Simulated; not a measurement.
# Mg_Cd in MgCdC2O6 (R-3), charge +1, part 3 of 3

How does the lattice of MgCdC2O6 (R-3) respond to Mg_Cd at charge +1, and which states lie at the filling edge? The model is a cell of 80 host atoms with 1 Cd taken out and 1 Mg put in.

Plane-wave PAW DFT, PBEsol; relaxation and single points of a defect supercell at fixed charge in a uniform background.

So far: Starting point; Relaxing the atoms, PBEsol; Relaxation.

### 4. Levels and charges at this geometry

Level of this step: plane-wave PAW DFT, PBEsol; single point of a charged defect supercell on the structure relaxed with PBEsol.

Defect states can disperse in a cell of this size, so the energy is taken again at a 2×2×2 shifted mesh, on the relaxed structure. This run also reports how far each state near the gap is spread, and the spin density at the nuclei.

The sampling is now a 2×2×2 shifted mesh.

Contents of qp1_M1.point/input.yaml:

```yaml
crystal:
  checkpoint: "../qp1_M1.relax_smeared.run"
  host: checkpoint
total_charge: 1
basis:
  ecutwfc: 420
  xc_grid: 2
hamiltonian:
  xc: pbesol
kpoints:
  mp_grid: { grid: [2, 2, 2], shift: [0.5, 0.5, 0.5] }
magnetization:
  spin_polarized: true
  initial_magnetization: 1
  spin_locking: { lock_magnetization: hard }
scf:
  occupations: { method: fermi_dirac, width: 0.01 }
  max_iter: 60
output:
  forces: true
  eigenvalues: true
  charged_corrections:
    epsilon: [3.41, 3.41, 2.62]
    static_epsilon: [8.69, 8.69, 7.25]
    defect_position: [0.5, 0.5, 0.5]
  eigenstates: { localisation: true }
  populations: true
  efg: {}
checkpoint:
  read: "../qp1_M1.relax_smeared.run"
  write: "../qp1_M1.point.run"
  compress: false
  write_wavefunctions: false
  write_every: 100000
```

Run with:

```console
> dft run input.yaml --threads 4 --pin off --max-ram 7536MiB --backend cpu --events-out ev --progress --plain --runs-dir out
```

Numbers of over 12 decimals in the logs are rounded to 6 here.

The log of the run:

```text
[...]
crystal.checkpoint: the structure is that of <dir>, a `relax` run, at its step 5: its result, under pbesol at a charge of 1 e; 80 atoms read, 0 with a starting moment; crystal.structure_sha256 for this input is
Cd: output.efg is read without spin–orbit coupling, which moves field gradients at and beside such atoms by some per cent and up to a factor of two; PAW files take it under magnetization.noncollinear and magnetization.spin_orbit
[...]
Crystal: 80 atoms, lattice volume = 822.764 Å³
Basis set: ecut = 420 eV, 15995 PW (Γ), exchange–correlation on 160×160×160 points (8 copies of the dense FFT grid, shifted against one another)
Bands: 371, of which v1, the nominal top of the filled ones, is band 291 counted from 1 (290 counted from 0)
Symmetry: 1 space group operations
[...]
k-points: 4 of 8 (time reversal used)
[...]
Stability of the state it starts from, as read at its close in the collinear treatment: not read negative (Ritz values of 1 − χ₀K, real part plus size of imaginary part, from 1.0 to 1.1, by its mixing steps under no symmetry); [...]
Starting moments: Σ|m| = 1 μB on 80 of 80 sites; this step starts from the density that it was given
[...]
iter 1 solved again at ethr=4.05e-6 eV; its pass at ethr=3.10e-3 eV (dr2=2.35e-2 eV) is discarded
SCF iter   1: F=—  HF=-105392.624012 eV  |F-HF|=—  |Δ(HF+E_count)|=         —  Δρ=1.16e-3 (↑4.41e-4 ↓1.16e-3)  dr2=2.41e-2  dr2_m=2.16e-3  M=1.000 μB ∫|m|=1.132 μB  β_m=0.30  ethr=4.05e-6  ⟨swp⟩=5.2  Hψ=19535  notcnv=0
[...]
spin=Collinear: Kerker preconditioning applied to the charge; magnetization (m = ρ↑ − ρ↓) channel mixes plain (no charge-response kernel on spin).
SCF iter   2: F=—  HF=-105392.622034 eV  |F-HF|=—  |Δ(HF+E_count)|=   1.98e-3  Δρ=4.14e-4 (↑2.89e-4 ↓4.14e-4)  dr2=5.42e-3  dr2_m=2.77e-4  M=1.000 μB ∫|m|=1.131 μB  β_m=0.38  ethr=4.05e-6  ⟨swp⟩=2.0  Hψ=3078  notcnv=0
[...]
SCF iter  15: F=-105392.621369 eV  HF=-105392.621369 eV  |F-HF|=1.17e-8  |Δ(HF+E_count)|=   3.32e-9  Δρ=5.26e-7 (↑2.40e-7 ↓5.26e-7)  dr2=1.33e-8  dr2_m=3.12e-10  M=1.000 μB ∫|m|=1.131 μB  ethr=1.29e-11  ⟨swp⟩=2.0  Hψ=5269  notcnv=0
SCF 1 converged in 15 iterations: F = -105392.621369 eV  dr2 = 1.33e-8
[...]
SCF converged after 15 iterations
[...]
Magnetization: 1.0000 μB (291.0000 up, 290.0000 down)
Absolute magnetization: 1.1313 μB (∫|ρ↑−ρ↓|, with the PAW one-centre terms)
[...]
Per-site moments (μB) at R_I (Å): [(0.000213254, 0.869133), (0.010286, 0.952751), (-0.00123827, 0.531114), [... 77 left out ...]
Free energy (F): -105392.621369 eV
[...]
Internal energy: -105392.613336 eV  (E = F + TS)
E sigma→0 (E₀):  -105392.617352 eV
Entropy (-TS):   -0.008033 eV (-0.100 meV/atom)
Fermi energy:    6.148395 (↑ 8.026234, ↓ 6.148395) eV
[...]
--- Forces (eV/Å), atoms counted from 1 ---
  atom   1  Mg    -0.00030200     0.00004173     0.02253723
  atom   2  Cd     0.00014252    -0.00024718     0.00001346
  [... 12 atoms left out ...]
  atom  15  O      0.01376928     0.00740091    -0.01152279
  [... 8 atoms left out ...]
  atom  24  C     -0.03071417     0.01397270     0.00371396
  [... 1 atom left out ...]
  atom  26  O      0.00015575    -0.01620123    -0.01051533
  [... 6 atoms left out ...]
  atom  33  C     -0.02888371    -0.01703152    -0.00283143
  [... 6 atoms left out ...]
  atom  40  O      0.01462347    -0.00795408     0.01289421
  [... 6 atoms left out ...]
  atom  47  O     -0.01365974     0.00849471    -0.01193952
  [... 11 atoms left out ...]
  atom  59  O      0.00069544     0.01695258     0.01127163
  [... 3 atoms left out ...]
  atom  63  C     -0.00114087     0.03309127    -0.00364894
  [... 4 atoms left out ...]
  atom  68  O     -0.01296812    -0.00657328     0.01212425
  [... 3 atoms left out ...]
  atom  72  Mg     0.00063546     0.00037887    -0.00048583
  [... 8 atoms left out ...]
  max |Σ_I F_I| component: 1.57e-6 eV/Å
--- PAW observables at the nuclei: V_zz in 10²¹ V/m², potentials from the cell's mean, atoms counted from 1 ---
  [... 28 lines on atoms farther from the defect left out ...]
  atom  15  O  V_zz =   +11.650198   η = 0.8945   by run symmetry: allowed
            electrostatic potential = -621.104174 V   contact ρ = 2142.150509 e/Å³   contact ρ_s (e/Å³): all electrons -0.000970, valence +0.008581
  [... 16 lines on atoms farther from the defect left out ...]
  atom  24  C  V_zz =    +2.515279   η = 0.0363   by run symmetry: allowed
[...]
atom  26  O  V_zz =   +11.649400   η = 0.8943   by run symmetry: allowed
[...]
atom  33  C  V_zz =    +2.515300   η = 0.0361   by run symmetry: allowed
[...]
atom  40  O  V_zz =   +11.650538   η = 0.8946   by run symmetry: allowed
[...]
atom  47  O  V_zz =   +11.649783   η = 0.8946   by run symmetry: allowed
[...]
atom  59  O  V_zz =   +11.649161   η = 0.8946   by run symmetry: allowed
[...]
atom  63  C  V_zz =    +2.515208   η = 0.0362   by run symmetry: allowed
[...]
atom  68  O  V_zz =   +11.651081   η = 0.8943   by run symmetry: allowed
[...]
atom  72  Mg V_zz =    -0.269463   η = 0.0126   by run symmetry: allowed
[...]
F Makov-Payne    = n/a  (the rows are of the electrons' constant alone; dft place-levels tells what screens the charge)
[...]
--- Band table (eV; the first three rows and the last of 8) ---
[...]
[... further k-points left out ...]
--- Löwdin populations: 80 sites ---
  site symbol       q [e]    m [muB]
     0     Mg      8.4075    -0.0005
     1     Cd     18.4938     0.0066
  [... 12 atoms left out ...]
    14      O      6.6624     0.0063
  [... 8 atoms left out ...]
    23      C      3.2902    -0.0014
  [... 1 atom left out ...]
    25      O      6.6623     0.0063
  [... 6 atoms left out ...]
    32      C      3.2902    -0.0014
  [... 6 atoms left out ...]
    39      O      6.6624     0.0062
  [... 6 atoms left out ...]
    46      O      6.6623     0.0063
  [... 11 atoms left out ...]
    58      O      6.6623     0.0063
  [... 3 atoms left out ...]
    62      C      3.2902    -0.0014
  [... 4 atoms left out ...]
    67      O      6.6624     0.0063
  [... 3 atoms left out ...]
    71     Mg      8.4002    -0.0002
  [... 8 atoms left out ...]
  spilling = 0.008071 (of n_electrons = 581.000000)
```

It took 2.9 min on 4 threads of Intel Xeon 6975P-C (Granite Rapids), shared host; peak memory 6.1 GiB.

Reading the cycles: dr2 is the Hartree energy of the density residual (eV), the measure of convergence; HF is the Harris–Foulkes estimate of the energy, which meets the free energy F at convergence.

Under PBEsol at a 2×2×2 shifted mesh the largest force component on this structure is 0.03 eV/Å.

From eigenstates.tsv, first k-point; energies on the run's zero. The participation number counts the atoms that a state is spread over, of 80; bands count from 0.

```
spin  band  energy (eV)  occupation  participation  largest share on  share
down   282        5.733        1.00           16.1               O37   0.10
down   283        5.786        1.00           16.4               O40   0.09
down   284        5.786        1.00           16.3               O15   0.10
down   285        6.132        0.83           14.9               O16   0.12
down   286        6.133        0.83           14.9               O27   0.10
down   287        6.147        0.52           18.2               O28   0.09
down   288        6.175        0.07           18.5               O39   0.09
down   289        6.185        0.03           15.2               O18   0.09
down   290        6.186        0.02           15.3               O37   0.11
down   291        9.945        0.00           28.1              Cd32   0.08
down   292       10.210        0.00           25.8              Cd12   0.09
  up   285        6.084        1.00           23.6               O28   0.07
  up   286        6.093        1.00           23.6               O18   0.07
  up   287        6.093        1.00           24.4               O37   0.08
  up   288        6.105        1.00           24.7               O39   0.07
  up   289        6.106        1.00           25.1               O60   0.08
  up   290        6.106        1.00           25.1               O16   0.08
  up   291        9.934        0.00           28.0              Cd32   0.08
  up   292       10.204        0.00           25.8              Cd12   0.09
  up   293       11.093        0.00           50.6                C3   0.03
  up   294       11.333        0.00           30.3              Cd62   0.11
  up   295       11.333        0.00           30.3              Cd52   0.12
```

Valence electrons by atom (Löwdin), nearest atoms first, with the excess over far atoms of the same element, which can also hold differences between inequivalent host sites (the log counts sites from 0):

| atom | distance from the centre (Å) | electrons | excess |
| --- | --- | --- | --- |
| Mg72 | 0.01 | 8.400 | -0.007 |
| O40 | 2.18 | 6.662 | 0.034 |
| O15 | 2.18 | 6.662 | 0.034 |
| O26 | 2.18 | 6.662 | 0.034 |
| O59 | 2.18 | 6.662 | 0.034 |
| O68 | 2.18 | 6.662 | 0.034 |
| O47 | 2.19 | 6.662 | 0.034 |
| C33 | 3.03 | 3.290 | 0.004 |

The atoms' spheres hold 0.65 of the 1 μB, none over 0.02 μB.

Contact couplings A = (2/3) μ0 ge μB gN μN ρs / (2S h), for each element's most abundant magnetic isotope:

| atom | isotope | distance from the centre (Å) | contact spin density (e/Å³) | A (MHz) |
| --- | --- | --- | --- | --- |
| Cd2 | 111Cd | 7.57 | -0.344 | 48.6 |
| Cd52 | 111Cd | 5.86 | -0.239 | 33.7 |
| Cd32 | 111Cd | 5.86 | -0.239 | 33.7 |
| Cd62 | 111Cd | 5.86 | -0.239 | 33.7 |
| Cd22 | 111Cd | 4.79 | -0.191 | 26.9 |
| Cd42 | 111Cd | 4.79 | -0.190 | 26.8 |
| Cd12 | 111Cd | 4.79 | -0.190 | 26.8 |
| C64 | 13C | 6.11 | -0.0162 | -2.7 |
| C13 | 13C | 6.11 | -0.0162 | -2.7 |
| C23 | 13C | 6.11 | -0.0162 | -2.7 |

From the caveats of place-levels on the PBEsol run of this state at a 2×2×2 shifted mesh, each cut to its opening words:

- charge +1 (1 μB): it parts from the run at its places by a charge that spreads by about 2.6 Å along one vector (1.4 Å or more is wide), by its potential at epsilon [3.41, 3.41, [...]
- charge +1 (1 μB): a band-filling correction moves a carrier to the host's band edge, which changes its energy by -0.113 eV
- charge +1 (1 μB): its alignment with the host at atomic sites is doubtful: the mean over the far sites moves by +0.0545 eV from their farther parts to their nearer, more than [...]

### 5. What came out

| Quantity | Value |
| --- | --- |
| charge | +1 |
| total moment | 1.00 μB, locked in the input |
| energy gained in the first finished relaxation of this state as set up | 3.23 eV, from the randomly displaced start |
| largest displacement from the ideal sites | 0.13 Å |
| neighbours of Mg72 | O 2.18, O 2.18, O 2.18, O 2.18, O 2.18, O 2.18 Å |
| move of Mg72 off its site | 0.00 Å |
| states at the filling edge | filled in part |

At charge +1 the cell relaxes by 3.23 eV from its start (a figure that depends in part on that start) in its first finished relaxation; after the last one (PBEsol) atoms stand up to 0.13 Å from the ideal sites. place-levels (PBEsol) holds charge +1 at 1 μB, and puts (+1/0) at 0.00 eV (with band filling) above the valence top, with a gap of 3.73 eV. The energy fell by 3.227 eV from the randomly displaced start; against the sites as typed, O68 ends farthest off, by 0.13 Å, once the mean shift is taken out. Against a neutral run at the same places, place-levels reads the difference in charge as wide (2.59 Å where it is widest against the cell, wide from 1.39 Å); the carrier so read can be that of either run. Under PBEsol at a 2×2×2 shifted mesh, some levels at the filling edge are filled in part, under a smearing of 0.01 eV. Under PBEsol at a 2×2×2 shifted mesh, the place-levels run that reads this state adds a band-filling term of -0.11 eV, which it does where it finds carriers beyond a band edge of the host. Under PBEsol the spin or a carrier reads as spread out; as far as it is, those hyperfine couplings shrink as the cell grows and aren't those of a centre alone. Fixed occupations did not converge here, and a width of 0.01 eV did. Keep in mind: PBEsol makes the gap too small and tends to spread out bound carriers; spin–orbit coupling, which can matter with heavy atoms, is left out.

[Logs are printed without paths, hosts, clocks, repeated set-up lines and the standing remarks that a program may print on its own settings, such as how far it seeks lower states.]

[Hosts, paths, dates, database ids (printed as entryN), source tags and the programs' standing remarks are cut or masked in the printed files.]

[A defect's name tells the site on which it was built; relaxed atoms can leave that site.]

[For some hosts the program warned that the k-mesh of the response run may be too coarse for force constants and the static dielectric constant; such warnings are not shown here.]
